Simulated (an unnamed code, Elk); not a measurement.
## BiAs (model structure): what the settings do to the optical spectrum

Settings are changed, step by step, from a base run on BiAs (model structure). The cell was made here by substitution or stacking, whether or not such a phase is known. It was built so: All Sb replaced by Bi in the R-3m structure of SbAs. The cell is first relaxed with the unnamed code.

Main program and level: Elk 11.2.3 (patched build); DFT, PBE, all-electron APW+lo, Dirac cores, scalar-relativistic bands, independent-particle optical response without local fields.

## 1. Set-up

The structure is trigonal, space group R-3m (No. 166). Conventional cell: a = 4.152 Å, b = 4.152 Å, c = 11.177 Å, α = 90.00°, β = 90.00°, γ = 120.00°. Nearest to Bi lie 6 As at 3.04 Å. As has 6 Bi at 3.04 Å nearest. All Sb replaced by Bi in the R-3m structure of SbAs. Farther neighbours are not listed.

Coordinates:

```cif
data_structure
_symmetry_space_group_name_H-M 'R-3m:H'
_symmetry_Int_Tables_number 166
_cell_length_a 4.1519
_cell_length_b 4.1519
_cell_length_c 11.1772
_cell_angle_alpha 90.000
_cell_angle_beta 90.000
_cell_angle_gamma 120.000
_cell_volume 166.86
loop_
_atom_site_label
_atom_site_type_symbol
_atom_site_symmetry_multiplicity
_atom_site_Wyckoff_symbol
_atom_site_fract_x
_atom_site_fract_y
_atom_site_fract_z
_atom_site_occupancy
Bi1 Bi 3 b 0.66667 0.33333 0.83333 1
As1 As 3 a 0.00000 0.00000 0.00000 1
```

## 2. Relaxation

Spectra hang on bond lengths, so the cell is first brought to its minimum.

This step: DFT, PBE, plane-wave PAW, default files, scalar-relativistic, relaxation (unnamed code).

Input file input.yaml:

```yaml
crystal:
  lattice:
    - [2.07594099, 1.19854509, 3.7257438]
    - [-2.07594099, 1.19854509, 3.7257438]
    - [0.0, -2.39709018, 3.7257438]
  atoms:
    - { symbol: Bi, position: [0.5, 0.5, 0.5] }
    - { symbol: As, position: [0.0, 0.0, 0.0] }
kpoints:
  mp_grid: { grid: [7, 7, 7] }
scf:
  occupations: { method: fermi_dirac, width: 0.05 }
hamiltonian:
  xc: pbe
output:
  forces: true
  stress: true
relax:
  f_tol: 0.02
  max_steps: 50
  cell: {}
```

Launch:

```console
$ dft run input.yaml --threads 2 --pin off --max-ram 5120MiB --backend cpu --events-out ev --progress --plain --runs-dir out
```

Numbers of over 12 decimals in the logs are rounded to 6 here.

Output:

```text
Engine: dft, aarch64-unknown-linux-gnu
Pseudopotentials: kind: paw
Pseudopotential: Bi, paw, valence charge 15, recommended cutoff 420 eV (normal), Bi.paw
Pseudopotential: As, paw, valence charge 15, recommended cutoff 420 eV (normal), As.paw
Functional definition: PBE
  parameter kappa = 0.804
  parameter beta = 0.066725
  exchange = pbe_x(kappa = kappa, mu = beta*pi^2/3)
[...]
--- Relaxed structure (5 steps of the walk, 5 accepted, 1 SCFs on fresh bases) ---
  F+E_penalty+E_count = -17252.66995847 eV   max|allowed force component| = 3.261e-29 eV/Å   (the final SCF, on the basis selected at the relaxed cell)
  cell:  # Å, volume = 54.8336 Å³
    - [2.132004, 1.230913, 3.482409]
    - [-2.132004, 1.230913, 3.482409]
    - [0, -2.461827, 3.482409]
  atoms:
    - { symbol: Bi, position: [0.5, 0.5, 0.500000] }
    - { symbol: As, position: [0, 0, 0] }
[key lines of the parts left out:]
SCF converged after 6 iterations
Free energy (F): -17252.669958 eV
Fermi energy:    10.438794 eV
P = ⅓ Tr σ = -0.0002 GPa (-0.002 kbar)
```

Elapsed: 6.5 s, on 2 threads of Arm Neoverse V2, shared host; peak memory 0.36 GiB; 12 s of CPU time.

Relaxation path:

```csv
step,energy less that of the first step (eV),largest force component (eV/Å),pressure (GPa),volume (Å³)
1,0.0000,0.0000,-1.04,55.62
2,-0.0494,0.0000,0.52,54.38
3,-0.0512,0.0000,-0.12,54.94
4,-0.0565,0.0000,0.00,54.84
5,-0.0566,0.0000,0.00,54.83
6*,-0.0565,0.0000,0.00,54.83
```

Relaxation steps marked * repeat the geometry before them on a plane-wave basis chosen anew for their cell, so energy and pressure can jump there.

The run keeps the 12 symmetry operations that it works with, so distortions that break them were not tested.

| cell as run | before | after | change |
| --- | --- | --- | --- |
| a (Å) | 4.430 | 4.265 | -3.7 % |
| b (Å) | 4.430 | 4.265 | -3.7 % |
| c (Å) | 4.430 | 4.265 | -3.7 % |
| α (°) | 55.88 | 59.99 | +7.3 % |
| β (°) | 55.88 | 59.99 | +7.3 % |
| γ (°) | 55.88 | 59.99 | +7.3 % |
| volume (Å³/atom) | 27.81 | 27.42 | -1.4 % |

Final coordinates:

```xyz
2
Lattice="2.1320 1.2309 3.4824 -2.1320 1.2309 3.4824 0.0000 -2.4618 3.4824" Properties=species:S:1:pos:R:3 pbc="T T T"
Bi    0.0000    0.0000    5.2236
As    0.0000    0.0000    0.0000
```

The relaxation ends with a pressure of 0.00 GPa.

## 3. Ground state

The self-consistent density comes first; it also tells whether there is a gap, which decides the occupations and the need for a Drude term.

This step: DFT, PBE, all-electron APW+lo, Dirac cores, scalar-relativistic bands, ground state (Elk 11.2.3 (patched build)).

Input file elk.in:

```
tasks
  0
  120

xctype
  20

nempty
  14

lorbcnd
  .true.

rgkmax
  7.0

swidth
  0.0018375

maxscl
  100

epsengy
  1e-05

sppath
  './'

avec
  4.0289044493 2.3260890683 6.5807985729
  -4.0289044493 2.3260890683 6.5807985729
  0.0000000000 -4.6521781367 6.5807985729

atoms
  2
  'Bi.in'
  1
  0.5000000000 0.5000000000 0.5000000000   0.000 0.000 0.000
  'As.in'
  1
  1.0000000000 1.0000000000 1.0000000000   0.000 0.000 0.000

ngridk
  7 7 7

vkloff
  0.2500 0.5000 0.6250
```

Launch:

```console
$ OMP_NUM_THREADS=2 elk
```

Output:

```text
┌─────────────────────────┐
│ Elk code version 11.2.3 │
└─────────────────────────┘

All units are atomic (Hartree, Bohr, etc.)

┌─────────────────────────────────────────────────┐
│ Ground-state run starting from atomic densities │
└─────────────────────────────────────────────────┘

Lattice vectors :
   4.028904449       2.326089068       6.580798573
  -4.028904449       2.326089068       6.580798573
   0.000000000      -4.652178137       6.580798573

Reciprocal lattice vectors :
  0.7797635047      0.4501966694      0.3182585030
[...]
species : 1 (Bi)
   atom 1                    :    81.08336240     (  0.6684237620E-03)
  species : 2 (As)
   atom 1                    :    31.38474534     (  0.1411043810E-03)
 total in muffin-tins        :    112.4681077
 total calculated charge     :    115.9987678
 total charge                :    116.0000000
 error                       :   0.1232184976E-02

┌──────────────────────────────┐
│ Self-consistent loop stopped │
└──────────────────────────────┘

Warning : core states of species 1 leak from the muffin-tin :   0.6684237620E-03

Warning : core states of species 2 leak from the muffin-tin :   0.1411043810E-03

Wrote STATE.OUT
[key lines of the parts left out:]
total energy                :     -23842.647529566
```

Numbers from this step:

| Quantity | Value |
| --- | --- |
| total energy | -23843 Ha |
| Fermi energy | 6.087 eV |
| DOS at the Fermi level | 0.1643 states/eV/cell |

There are states at the Fermi level within the smearing, so the occupations stay smeared and the carriers get a Drude term.

## 4. Independent particles

With the density converged, the vertical transitions are summed over the zone.

This step: DFT, PBE, all-electron APW+lo, Dirac cores, scalar-relativistic bands, independent-particle optical response without local fields (Elk 11.2.3 (patched build)).

Changes to elk.in since step 3:

```diff
@@ -1,4 +1,10 @@
 tasks
-  0
-  120
+  121
+
+optcomp
+  1 1
+  3 3
+
+intraband
+  .true.
 
@@ -17,9 +23,7 @@
 swidth
-  0.0018375
+  0.0036749
 
-maxscl
-  100
-
-epsengy
-  1e-05
+wplot
+  400 100 0
+  0.0 1.10248
```

Launch:

```console
$ OMP_NUM_THREADS=2 elk
```

Output:

```text
┌─────────────────────────────────┐
│ Elk code version 11.2.3 started │
└─────────────────────────────────┘

Info(readinput): the functional depends on the density's gradient
 muffin-tin radial points multiplied by    2.00000
 (not where nrmtscf is given)

┌────────────────────┐
│ Current task : 121 │
└────────────────────┘

Info(findsymcrys): atomic basis shift (lattice) :
  0.5000000000      0.5000000000      0.5000000000
See GEOMETRY.OUT for new atomic positions

Info(dielectric):
 dielectric tensor written to EPSILON_ij.OUT
 optical conductivity written to SIGMA_ij.OUT
 plasma frequency written to PLASMA_ij.OUT
 for components
  i = 1, j = 1
  i = 3, j = 3

┌──────────────────┐
│ Elk code stopped │
└──────────────────┘
```

This step gave:

- centre of weight of the strongest loss peak in the window: 17.56 eV
- Drude plasma energy, first axis: 4.237 eV

The Im ε has structure finer than the step of the table below, so its rows give means over 1 eV, whole bins alone (the curve runs from 0.3 to 29.9 eV). Peaks (eV: height): E ∥ x 0.5: 587; E ∥ z 0.7: 454.

Sum at mesh points, not converged in k. The Im ε by photon energy; means over each step:

```
photon energy (eV)   E ∥ x   E ∥ z
                 1     222     200
                 2    14.1    13.7
                 3    2.97    2.85
                 4    1.20    1.17
                 5    1.22    1.16
                 6    3.96    3.90
                 7    5.66    5.62
                 8    2.79    2.85
                 9    1.64    1.63
                10    1.20    1.26
                11   0.975   0.874
                12   0.810   0.905
                13   0.653   0.567
                14   0.497   0.559
                15   0.407   0.364
                16   0.397   0.423
                17   0.288   0.286
                18   0.186   0.168
                19   0.126   0.125
                20   0.109   0.119
                21   0.100   0.103
                22  0.0955  0.0891
                23   0.203   0.202
                24   0.312   0.310
                25   0.256   0.262
                26   0.268   0.264
                27   0.256   0.254
                28   0.221   0.220
                29   0.145   0.148
```

## 5. RPA with local fields

Local fields let the induced charge screen the field inside the cell, which as a rule lowers ε, most along directions where the density is uneven.

This step: DFT, PBE, all-electron APW+lo, Dirac cores, scalar-relativistic bands, RPA, optical limit (Elk 11.2.3 (patched build)).

Changes to elk.in since step 4:

```diff
@@ -1,3 +1,9 @@
 tasks
-  121
+  320
+
+fxctype
+  1
+
+gmaxrf
+  3
```

Launch:

```console
$ OMP_NUM_THREADS=2 elk
```

Output:

```text
┌─────────────────────────────────┐
│ Elk code version 11.2.3 started │
└─────────────────────────────────┘

Info(readinput): the functional depends on the density's gradient
 muffin-tin radial points multiplied by    2.00000
 (not where nrmtscf is given)

┌────────────────────┐
│ Current task : 320 │
└────────────────────┘

Info(findsymcrys): atomic basis shift (lattice) :
  0.5000000000      0.5000000000      0.5000000000
See GEOMETRY.OUT for new atomic positions
```

The run was cut off at its time limit.

## 6. Loss at finite momentum

The inverse dielectric function at finite momentum is what electrons and inelastic X-rays measure.

This step: DFT, PBE, all-electron APW+lo, Dirac cores, scalar-relativistic bands, linear-response TDDFT with the ALDA kernel, finite momentum transfer (Elk 11.2.3 (patched build)).

Changes to elk.in since step 5:

```diff
@@ -4,3 +4,3 @@
 fxctype
-  1
+  3
 
@@ -9,8 +9,4 @@
 
-optcomp
-  1 1
-  3 3
-
-intraband
-  .true.
+vecql
+  0.0000000000 0.0000000000 0.2857142857
```

Launch:

```console
$ OMP_NUM_THREADS=2 elk
```

Output:

```text
┌─────────────────────────────────┐
│ Elk code version 11.2.3 started │
└─────────────────────────────────┘

Info(readinput): the functional depends on the density's gradient
 muffin-tin radial points multiplied by    2.00000
 (not where nrmtscf is given)

Info(elk): several copies of Elk may be running in this path
(this could be intentional, or result from a previous crash,
 or arise from an incorrect MPI compilation)

┌────────────────────┐
│ Current task : 320 │
└────────────────────┘

Info(findsymcrys): atomic basis shift (lattice) :
  0.5000000000      0.5000000000      0.5000000000
See GEOMETRY.OUT for new atomic positions
```

The run was cut off at its time limit.

## 7. ALDA kernel

ALDA on top of RPA lets exchange and correlation respond too.

This step: DFT, PBE, all-electron APW+lo, Dirac cores, scalar-relativistic bands, linear-response TDDFT with the ALDA kernel, optical limit (Elk 11.2.3 (patched build)).

Changes to elk.in since step 6:

```diff
@@ -9,4 +9,8 @@
 
-vecql
-  0.0000000000 0.0000000000 0.2857142857
+optcomp
+  1 1
+  3 3
+
+intraband
+  .true.
```

Launch:

```console
$ OMP_NUM_THREADS=2 elk
```

Output:

```text
┌─────────────────────────────────┐
│ Elk code version 11.2.3 started │
└─────────────────────────────────┘

Info(readinput): the functional depends on the density's gradient
 muffin-tin radial points multiplied by    2.00000
 (not where nrmtscf is given)

Info(elk): several copies of Elk may be running in this path
(this could be intentional, or result from a previous crash,
 or arise from an incorrect MPI compilation)

┌────────────────────┐
│ Current task : 320 │
└────────────────────┘

Info(findsymcrys): atomic basis shift (lattice) :
  0.5000000000      0.5000000000      0.5000000000
See GEOMETRY.OUT for new atomic positions
```

The run was cut off at its time limit.

## 8. Loss at larger momentum

At finite momentum transfer the loss function −Im 1/ε shows plasmons and single-particle transitions.

This step: DFT, PBE, all-electron APW+lo, Dirac cores, scalar-relativistic bands, RPA, finite momentum transfer (Elk 11.2.3 (patched build)).

Changes to elk.in since step 7:

```diff
@@ -4,3 +4,3 @@
 fxctype
-  3
+  1
 
@@ -9,8 +9,4 @@
 
-optcomp
-  1 1
-  3 3
-
-intraband
-  .true.
+vecql
+  1.4285714286 0.0000000000 0.0000000000
 
@@ -33,3 +29,3 @@
   400 100 0
-  0.0 1.10248
+  0.0 1.46997
```

Launch:

```console
$ OMP_NUM_THREADS=2 elk
```

Output:

```text
┌─────────────────────────────────┐
│ Elk code version 11.2.3 started │
└─────────────────────────────────┘

Info(readinput): the functional depends on the density's gradient
 muffin-tin radial points multiplied by    2.00000
 (not where nrmtscf is given)

Info(elk): several copies of Elk may be running in this path
(this could be intentional, or result from a previous crash,
 or arise from an incorrect MPI compilation)

┌────────────────────┐
│ Current task : 320 │
└────────────────────┘

Info(findsymcrys): atomic basis shift (lattice) :
  0.5000000000      0.5000000000      0.5000000000
See GEOMETRY.OUT for new atomic positions
```

The run was cut off at its time limit.

## 9. Results

| Quantity | Value |
| --- | --- |
| Drude plasma energy, first axis | 4.24 eV |
| centre of weight of the strongest loss peak in the window, first axis | 17.6 eV |

What this shows: Along x the bare Drude plasma energy is 4.2 eV; Re ε first rises through zero at 0.20 eV, far lower, because interband transitions screen the carriers. Im ε is 280 there, so the loss peak at that energy is weak. The carriers' damping of 0.1 eV is typed, not computed; at 0.8 eV the carriers give 1 % of Im ε along the first axis; the rest comes from the sum over bands, which at low energy also holds close bands and the noise of the mesh. Spin-orbit coupling is left out although heavy atoms are present. In the base run the sum runs over mesh points 0.26 Å⁻¹ apart with no interpolation, so peaks are partly noise of the mesh, and the Drude plasma energy, a sum over the Fermi surface, isn't converged. Besides steps told in other documents, this task had 4 steps that ran out of time; those not told in a step above aren't shown.

[Machine, clock and banner lines and Python warnings are left out of the logs.]

[Logs are printed without paths, hosts, clocks, repeated set-up lines and the standing remarks that a program may print on its own settings, such as how far it seeks lower states.]

[Hosts, paths, dates, database ids (printed as entryN), source tags and the programs' standing remarks are cut or masked in the printed files.]
